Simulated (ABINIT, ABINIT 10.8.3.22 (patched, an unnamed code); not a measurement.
# A GW run on BP (F-43m) in ABINIT, with inputs changed

A base run on BP (F-43m), then changed inputs.

Main program and level: ABINIT 10.8.3.22 (patched build); PBE and many-body steps on it, plane waves.

## 1. Set-up

The structure is cubic, space group F-43m (No. 216). Conventional cell: a = 4.538 Å, b = 4.538 Å, c = 4.538 Å, α = 90.00°, β = 90.00°, γ = 90.00°. Nearest to B lie 4 P at 1.97 Å. P has 4 B at 1.97 Å nearest. Farther neighbours are not listed.

The cell and positions come from the Crystallography Open Database and are kept as given unless a step says otherwise.

## 2. Screening, 6×6×6 mesh, 25 bands, screening to 114.3 eV

This step: ABINIT 10.8.3.22 (patched build); RPA screening on PBE, plane waves, norm-conserving pseudopotentials.

The RPA dielectric matrix is built and inverted for each q.

The input, run.abi:

```
acell 3*1.0 Angstrom
rprim 
  0.000000000000 2.269000000000 2.269000000000
  2.269000000000 0.000000000000 2.269000000000
  2.269000000000 2.269000000000 0.000000000000
ntypat 2
znucl 5 15
natom 2
typat 1 2
xred 
  0.000000000000 0.000000000000 0.000000000000
  0.250000000000 0.250000000000 0.250000000000
pp_dirpath "pseudos"
pseudos "B.upf, P.upf"
ecut 34
ngkpt 6 6 6
nshiftk 1
shiftk 0 0 0
kptopt 1
chksymbreak 0
istwfk *1
occopt 1
irdwfk 1
optdriver 3
nband 25
ecuteps 4.2
inclvkb 2
awtr 1
symchi 1
indata_prefix "in"
outdata_prefix "out"
tmpdata_prefix "tmp"
```

Launch:

```console
$ abinit run.abi > log
```

What it wrote:

```text
.Version 10.8.3.22 of ABINIT. v10.8.2 released Aug 2026.

 Symmetries : space group F-4 3 m (#216); Bravais cF (face-center cubic)
[... echo of the input left out ...]
== DATASET  1 ==================================================================
-   mpi_nproc: 1, omp_nthreads: -1 (-1 if OMP is not activated)

--- !DatasetInfo
iteration_state: {dtset: 1, }
dimensions: {natom: 2, nkpt: 16, mband: 25, nsppol: 1, nspinor: 1, nspden: 1, mpw: 1524, }
cutoff_energies: {ecut:  34.0, pawecutdg:  -1.0, }
electrons: {nelect:   8.00000000E+00, charge:   0.00000000E+00, occopt:   1.00000000E+00, tsmear:   1.00000000E-02, }

 SCREENING: Calculation of the susceptibility and dielectric matrices

 Based on a program developped by R.W. Godby, V. Olevano, G. Onida, and L. Reining.
 Incorporated in ABINIT by V. Olevano, G.-M. Rignanese, and M. Torrent.
.Using double precision arithmetic ; gwpc =  8

[... cell and pseudopotentials left out ...]
--------------------------------------------------------------------------------

 ==== K-mesh for the wavefunctions ====
 Number of points in the irreducible wedge :    16
[... list of points left out ...]
 Together with 24 symmetry operations and time-reversal symmetry
 yields   216 points in the full Brillouin Zone.

 ==== Q-mesh for the screening function ====
 Number of points in the irreducible wedge :    16
[... list of points left out ...]
 Together with 24 symmetry operations and time-reversal symmetry
 yields   216 points in the full Brillouin Zone.

 setmesh: FFT mesh size selected  =    24x   24x   24
          total number of points  =        13824

 vcoul_init : cutoff-mode = AUXILIARY_FUNCTION
 q-points for optical limit:   1
     1)      0.000010    0.000020    0.000030

- screening: taking advantage of time-reversal symmetry
- Maximum band index for partially occupied states nbvw = 4
- Remaining bands to be divided among processors   nbcw = 21
- Number of bands treated by each node ~21

 Number of electrons calculated from density =    8.0000; Expected =    8.0000
 average of density, n =  0.050741
 r_s =    1.6757
 omega_plasma =   21.7288 [eV]

 calculating chi0 at frequencies [eV] :
  1    0.000000E+00    0.000000E+00
  2    0.000000E+00    2.172879E+01

--------------------------------------------------------------------------------
  q-point number  1        q = ( 0.000000, 0.000000, 0.000000) [r.l.u.]
--------------------------------------------------------------------------------
[... chi0 elements left out ...]
 For q-point:  0.000010 0.000020 0.000030
  dielectric constant =   9.7275
  dielectric constant without local fields =  10.6448

  Average fulfillment of the sum rule on Im[epsilon] for q-point    1 :     54.66  [%]
[... wings left out ...]
  q-point number  2        q = ( 0.166667, 0.000000, 0.000000) [r.l.u.]
--------------------------------------------------------------------------------
[... chi0 elements left out ...]
  Average fulfillment of the sum rule on Im[epsilon] for q-point    2 :     84.65  [%]

 [... 14 further q-points ...]
```

It took 16 s on 1 MPI rank of Arm Neoverse V2, shared host; peak memory 0.16 GiB.

Numbers from this step:

- ε∞ with local fields, on this mesh, along the program's q direction: 9.727
- the same without local fields: 10.64
- plasma frequency: 21.73 eV
- plane waves in the screening matrix: 59

Local fields lower ε∞ by 9 %.

## 3. Base

The self-energy is evaluated for the states that the input lists, and the levels follow from it, in one-shot runs by the linearised quasiparticle equation.

This step: G0W0 on PBE, plane waves, norm-conserving pseudopotentials.

Edit run.abi of step 2 so:

```diff
@@ -23,8 +23,17 @@
 irdwfk 1
-optdriver 3
+optdriver 4
 nband 25
+gwcalctyp 0
+ecutsigx 34
+symsigma 1
+nkptgw 2
+kptgw 
+  0.0000000000 0.0000000000 0.0000000000
+  0.5000000000 0.5000000000 0.0000000000
+bdgw 
+  2 7
+  3 6
 ecuteps 4.2
-inclvkb 2
-awtr 1
-symchi 1
+irdscr 1
+ppmodel 1
 indata_prefix "in"
```

Launch:

```console
$ abinit run.abi > log
```

What it wrote:

```text
.Version 10.8.3.22 of ABINIT. v10.8.2 released Aug 2026.

 Symmetries : space group F-4 3 m (#216); Bravais cF (face-center cubic)
[... echo of the input left out ...]
== DATASET  1 ==================================================================
-   mpi_nproc: 1, omp_nthreads: -1 (-1 if OMP is not activated)

--- !DatasetInfo
iteration_state: {dtset: 1, }
dimensions: {natom: 2, nkpt: 16, mband: 25, nsppol: 1, nspinor: 1, nspden: 1, mpw: 1524, }
cutoff_energies: {ecut:  34.0, pawecutdg:  -1.0, }
electrons: {nelect:   8.00000000E+00, charge:   0.00000000E+00, occopt:   1.00000000E+00, tsmear:   1.00000000E-02, }

 SIGMA: Calculation of the GW corrections

 Based on a program developped by R.W. Godby, V. Olevano, G. Onida, and L. Reining.
 Incorporated in ABINIT by V. Olevano, G.-M. Rignanese, and M. Torrent.
.Using double precision arithmetic ; gwpc =  8

[... cell and pseudopotentials left out ...]
--------------------------------------------------------------------------------

 ==== K-mesh for the wavefunctions ====
 Number of points in the irreducible wedge :    16
[... list of points left out ...]
 Together with 24 symmetry operations and time-reversal symmetry
 yields   216 points in the full Brillouin Zone.

 ==== Q-mesh for screening function ====
 Number of points in the irreducible wedge :    16
[... list of points left out ...]
 Together with 24 symmetry operations and time-reversal symmetry
 yields   216 points in the full Brillouin Zone.

 vcoul_init : cutoff-mode = AUXILIARY_FUNCTION
 q-points for optical limit:   1
     1)      0.000010    0.000020    0.000030
 setmesh: FFT mesh size selected  =    32x   32x   32
          total number of points  =        32768

 Number of electrons calculated from density =    8.0000; Expected =    8.0000
 average of density, n =  0.050741
 r_s =    1.6757
 omega_plasma =   21.7288 [eV]

 === KS Band Gaps ===
  >>>> For spin  1
   Minimum direct gap =   3.4068 [eV], located at k-point      :   0.0000  0.0000  0.0000
   Fundamental gap    =   1.3473 [eV], Top of valence bands at :   0.0000  0.0000  0.0000
                                       Bottom of conduction at :   0.5000  0.5000  0.0000
 SIGMA fundamental parameters:
 PLASMON POLE MODEL  1
 number of plane-waves for SigmaX                 1459
 number of plane-waves for SigmaC and W             59
 number of plane-waves for wavefunctions          1459
 number of bands                                    25
 number of independent spin polarizations            1
 number of spinorial components                      1
 number of k-points in IBZ                          16
 number of q-points in IBZ                          16
 number of symmetry operations                      24
 number of k-points in BZ                          216
 number of q-points in BZ                          216
 number of frequencies for dSigma/dE                 9
 frequency step for dSigma/dE [eV]                0.25
 number of omega for Sigma on real axis              0
 max omega for Sigma on real axis  [eV]           0.00
 zcut for avoiding poles [eV]                     0.10

 EPSILON^-1 parameters (SCR file):
 dimension of the eps^-1 matrix on file             59
 dimension of the eps^-1 matrix used                59
 number of plane-waves for wavefunctions          1459
 number of bands                                    25
 number of q-points in IBZ                          16
 number of frequencies                               2
 number of real frequencies                          1
 number of imag frequencies                          1

 matrix elements of self-energy operator (all in [eV])

 Perturbative Calculation

--- !SelfEnergy_ee
iteration_state: {dtset: 1, }
kpoint     : [   0.000,    0.000,    0.000, ]
spin       : 1
KS_gap     :    3.407
QP_gap     :    4.234
Delta_QP_KS:    0.827
data: !SigmaeeData |
     Band     E0 <VxcDFT>   SigX SigC(E0)      Z dSigC/dE  Sig(E)    E-E0       E
        2   7.266 -13.300 -15.048   1.667   0.797  -0.255 -13.364  -0.065   7.201
        3   7.266 -13.300 -15.048   1.667   0.797  -0.255 -13.364  -0.065   7.201
        4   7.266 -13.300 -15.048   1.667   0.797  -0.255 -13.364  -0.065   7.201
        5  10.672 -12.025  -7.238  -3.832   0.798  -0.253 -11.262   0.763  11.435
        6  10.672 -12.025  -7.238  -3.832   0.798  -0.253 -11.262   0.763  11.435
        7  10.672 -12.025  -7.238  -3.832   0.798  -0.253 -11.262   0.763  11.435

--- !SelfEnergy_ee
iteration_state: {dtset: 1, }
kpoint     : [   0.500,    0.500,    0.000, ]
spin       : 1
KS_gap     :    5.461
QP_gap     :    6.336
Delta_QP_KS:    0.875
data: !SigmaeeData |
     Band     E0 <VxcDFT>   SigX SigC(E0)      Z dSigC/dE  Sig(E)    E-E0       E
        3   3.152 -12.497 -15.992   3.030   0.776  -0.288 -12.858  -0.361   2.791
        4   3.152 -12.497 -15.992   3.030   0.776  -0.288 -12.858  -0.361   2.791
        5   8.613 -10.826  -6.523  -3.667   0.809  -0.237 -10.312   0.514   9.127
        6   8.933 -10.680  -6.271  -3.703   0.814  -0.229 -10.106   0.574   9.507

== END DATASET(S) ==============================================================
================================================================================

 -outvars: echo values of variables after computation  --------
           etotal      0.0000000000E+00
            nband          25
             nkpt          16
          spgroup         216
 [... the other variables as echoed above ...]

 Calculation completed.
```

Run time: 2.9 s. Hardware: 1 MPI rank; peak memory 0.16 GiB.

This step gave:

* G0W0 gap on the points computed: 1.926 eV
* starting gap on the mesh: 1.347 eV
* k of the valence top: 0, 0, 0
* k of the conduction bottom: 0.5, 0.5, 0
* Z at the valence top: 0.797
* Z at the conduction bottom: 0.809
* least direct G0W0 gap on the computed points: 4.234 eV

The gap on the mesh goes from 1.35 eV to 1.93 eV, a correction of +0.58 eV.

## 4. Fewer bands in the self-energy

Edit run.abi of step 3 so:

```diff
@@ -24,3 +24,3 @@
 optdriver 4
-nband 25
+nband 23
 gwcalctyp 0
```

Launch:

```console
$ abinit run.abi > log
```

What it wrote:

```text
.Version 10.8.3.22 of ABINIT. v10.8.2 released Aug 2026.

 Symmetries : space group F-4 3 m (#216); Bravais cF (face-center cubic)
[... echo of the input left out ...]
== DATASET  1 ==================================================================
-   mpi_nproc: 1, omp_nthreads: -1 (-1 if OMP is not activated)

--- !DatasetInfo
iteration_state: {dtset: 1, }
dimensions: {natom: 2, nkpt: 16, mband: 23, nsppol: 1, nspinor: 1, nspden: 1, mpw: 1524, }
cutoff_energies: {ecut:  34.0, pawecutdg:  -1.0, }
electrons: {nelect:   8.00000000E+00, charge:   0.00000000E+00, occopt:   1.00000000E+00, tsmear:   1.00000000E-02, }

 SIGMA: Calculation of the GW corrections

 Based on a program developped by R.W. Godby, V. Olevano, G. Onida, and L. Reining.
 Incorporated in ABINIT by V. Olevano, G.-M. Rignanese, and M. Torrent.
.Using double precision arithmetic ; gwpc =  8

[... cell and pseudopotentials left out ...]
--------------------------------------------------------------------------------

 ==== K-mesh for the wavefunctions ====
 Number of points in the irreducible wedge :    16
[... list of points left out ...]
 Together with 24 symmetry operations and time-reversal symmetry
 yields   216 points in the full Brillouin Zone.

 ==== Q-mesh for screening function ====
 Number of points in the irreducible wedge :    16
[... list of points left out ...]
 Together with 24 symmetry operations and time-reversal symmetry
 yields   216 points in the full Brillouin Zone.

 vcoul_init : cutoff-mode = AUXILIARY_FUNCTION
 q-points for optical limit:   1
     1)      0.000010    0.000020    0.000030
 setmesh: FFT mesh size selected  =    32x   32x   32
          total number of points  =        32768

 Number of electrons calculated from density =    8.0000; Expected =    8.0000
[...]
number of omega for Sigma on real axis              0
 max omega for Sigma on real axis  [eV]           0.00
 zcut for avoiding poles [eV]                     0.10

 EPSILON^-1 parameters (SCR file):
 dimension of the eps^-1 matrix on file             59
 dimension of the eps^-1 matrix used                59
 number of plane-waves for wavefunctions          1459
 number of bands                                    25
 number of q-points in IBZ                          16
 number of frequencies                               2
 number of real frequencies                          1
 number of imag frequencies                          1

 matrix elements of self-energy operator (all in [eV])

 Perturbative Calculation

--- !SelfEnergy_ee
iteration_state: {dtset: 1, }
kpoint     : [   0.000,    0.000,    0.000, ]
spin       : 1
KS_gap     :    3.407
QP_gap     :    4.235
Delta_QP_KS:    0.829
data: !SigmaeeData |
     Band     E0 <VxcDFT>   SigX SigC(E0)      Z dSigC/dE  Sig(E)    E-E0       E
        2   7.266 -13.300 -15.048   1.719   0.797  -0.254 -13.323  -0.024   7.242
        3   7.266 -13.300 -15.048   1.719   0.797  -0.254 -13.323  -0.024   7.242
        4   7.266 -13.300 -15.048   1.719   0.797  -0.254 -13.323  -0.024   7.242
[...]
--- !SelfEnergy_ee
iteration_state: {dtset: 1, }
kpoint     : [   0.500,    0.500,    0.000, ]
spin       : 1
KS_gap     :    5.461
QP_gap     :    6.344
Delta_QP_KS:    0.883
data: !SigmaeeData |
     Band     E0 <VxcDFT>   SigX SigC(E0)      Z dSigC/dE  Sig(E)    E-E0       E
[...]
5   8.613 -10.826  -6.523  -3.621   0.809  -0.236 -10.275   0.551   9.164
        6   8.933 -10.680  -6.271  -3.659   0.814  -0.229 -10.070   0.610   9.543

== END DATASET(S) ==============================================================
================================================================================

 -outvars: echo values of variables after computation  --------
           etotal      0.0000000000E+00
            nband          23
             nkpt          16
          spgroup         216
 [... the other variables as echoed above ...]

 Calculation completed.
```

It took 2.8 s on 1 MPI rank; peak memory 0.15 GiB.

Numbers from this step:

- G0W0 gap on the points computed: 1.922 eV
- starting gap on the mesh: 1.347 eV
- k of the valence top: 0, 0, 0
- k of the conduction bottom: 0.5, 0.5, 0
- Z at the valence top: 0.797
- Z at the conduction bottom: 0.809
- least direct G0W0 gap on the computed points: 4.236 eV

## 5. Contour deformation on a plasmon-pole file

Edit run.abi of step 4 so:

```diff
@@ -24,4 +24,4 @@
 optdriver 4
-nband 23
-gwcalctyp 0
+nband 25
+gwcalctyp 2
 ecutsigx 34
@@ -37,3 +37,2 @@
 irdscr 1
-ppmodel 1
 indata_prefix "in"
```

Launch:

```console
$ abinit run.abi > log
```

What it wrote:

```text
.Version 10.8.3.22 of ABINIT. v10.8.2 released Aug 2026.

 Symmetries : space group F-4 3 m (#216); Bravais cF (face-center cubic)
================================================================================
 Values of the parameters that define the memory need of the present run
     intxc =       0    ionmov =       0      iscf =       7    lmnmax =       6
     lnmax =       6     mgfft =      32  mpssoang =       3    mqgrid =    3001
     natom =       2  nloc_mem =       1    nspden =       1   nspinor =       1
    nsppol =       1      nsym =      24    n1xccc =    2501    ntypat =       2
    occopt =       1   xclevel =       2
-    mband =          25        mffmem =           1         mkmem =          16
       mpw =        1524          nfft =       32768          nkpt =          16
================================================================================
  Rough estimation (10% accuracy) of disk space for files :
================================================================================

--------------------------------------------------------------------------------
------------- Echo of variables that govern the present computation ------------
--------------------------------------------------------------------------------
 -outvars: echo values of preprocessed input variables --------
            acell      1.8897261259E+00  1.8897261259E+00  1.8897261259E+00 Bohr

             bdgw           2       7       3       6
      chksymbreak           0
             ecut      3.40000000E+01 Hartree
          ecuteps      4.20000000E+00 Hartree
         ecutsigx      3.40000000E+01 Hartree
          ecutwfn      3.40000000E+01 Hartree
-          fftalg         112
        gwcalctyp           2
           irdscr           1
[...]
1)      0.000010    0.000020    0.000030
 setmesh: FFT mesh size selected  =    32x   32x   32
          total number of points  =        32768

 Number of electrons calculated from density =    8.0000; Expected =    8.0000
 average of density, n =  0.050741
 r_s =    1.6757
 omega_plasma =   21.7288 [eV]

 === KS Band Gaps ===
  >>>> For spin  1
   Minimum direct gap =   3.4068 [eV], located at k-point      :   0.0000  0.0000  0.0000
   Fundamental gap    =   1.3473 [eV], Top of valence bands at :   0.0000  0.0000  0.0000
                                       Bottom of conduction at :   0.5000  0.5000  0.0000
 SIGMA fundamental parameters:
 CONTOUR DEFORMATION
 number of plane-waves for SigmaX                 1459
 number of plane-waves for SigmaC and W             59
 number of plane-waves for wavefunctions          1459
 number of bands                                    25
 number of independent spin polarizations            1
 number of spinorial components                      1
 number of k-points in IBZ                          16
 number of q-points in IBZ                          16
 number of symmetry operations                      24
 number of k-points in BZ                          216
 number of q-points in BZ                          216
 number of frequencies for dSigma/dE                 9
 frequency step for dSigma/dE [eV]                0.25
 number of omega for Sigma on real axis              0
 max omega for Sigma on real axis  [eV]           0.00
 zcut for avoiding poles [eV]                     0.10

 EPSILON^-1 parameters (SCR file):
 dimension of the eps^-1 matrix on file             59
 dimension of the eps^-1 matrix used                59
 number of plane-waves for wavefunctions          1459
 number of bands                                    25
 number of q-points in IBZ                          16
 number of frequencies                               2
 number of real frequencies                          1
 number of imag frequencies                          1

 matrix elements of self-energy operator (all in [eV])

 Perturbative Calculation

--- !ERROR
message: |
    Fatal error

--- from the log ---
Fatal error
```

Elapsed: 1.6 s, on 1 MPI rank; peak memory 0.13 GiB.

The run stopped with an error after 1.6 s.

The fault put into this input: contour deformation on a plasmon-pole file.

## 6. Side by side

Times are wall times on 1 MPI rank of Arm Neoverse V2, shared host, good to a factor of about two. A run's time includes the screening step that it read.

```
                           run   mesh  bands  screening cutoff (eV)  DFT gap (eV)  gap on the mesh (eV)  direct (eV)  ε∞ used  time
                          base  6×6×6     25                  114.3         1.347                 1.926        4.234     9.73  19 s
fewer bands in the self-energy  6×6×6     23                  114.3         1.347                 1.922        4.236     9.73  19 s
```

## 7. Results

| Item | Value |
| --- | --- |
| base | 1.926 eV |
| fewer bands in the self-energy | 1.922 eV |
| known limits | not at the basis limit |

In words: Fewer bands in the self-energy: −0.004 eV against base (keys changed: nband). Bands and cutoff are finite, so the gap is not at the basis limit. The miss can reach some tenths of an eV and take either sign; the mesh is an error of its own. In the G0W0 runs levels were corrected at 2 k points alone, so a gap called «on the mesh» is the least over those, and an edge elsewhere would be missed. A denser mesh or path gives a starting gap of 1.26 eV: the GW mesh misses a band edge, so its gaps are not the fundamental one.

[Paths, hosts, dates, memory and timing lines, banners, echoed tables and standing remarks are left out of the program output.]

[Logs are printed without paths, hosts, clocks, repeated set-up lines and the standing remarks that a program may print on its own settings, such as how far it seeks lower states.]

[Runs of the session that timed out or met a known fault of the program may be left out.]

[Hosts, paths, dates, database ids (printed as entryN), source tags and the programs' standing remarks are cut or masked in the printed files.]

[G0W0 gaps are taken among the corrected bands and points alone; a level outside them can change the order at an edge.]

[Where the unnamed code stands beside ABINIT at settings called matched, ABINIT's density can come from a denser mesh and the files from another edition; pairs whose starting gaps differed by over 0.03 eV were left out, so agreement reads better than it is.]
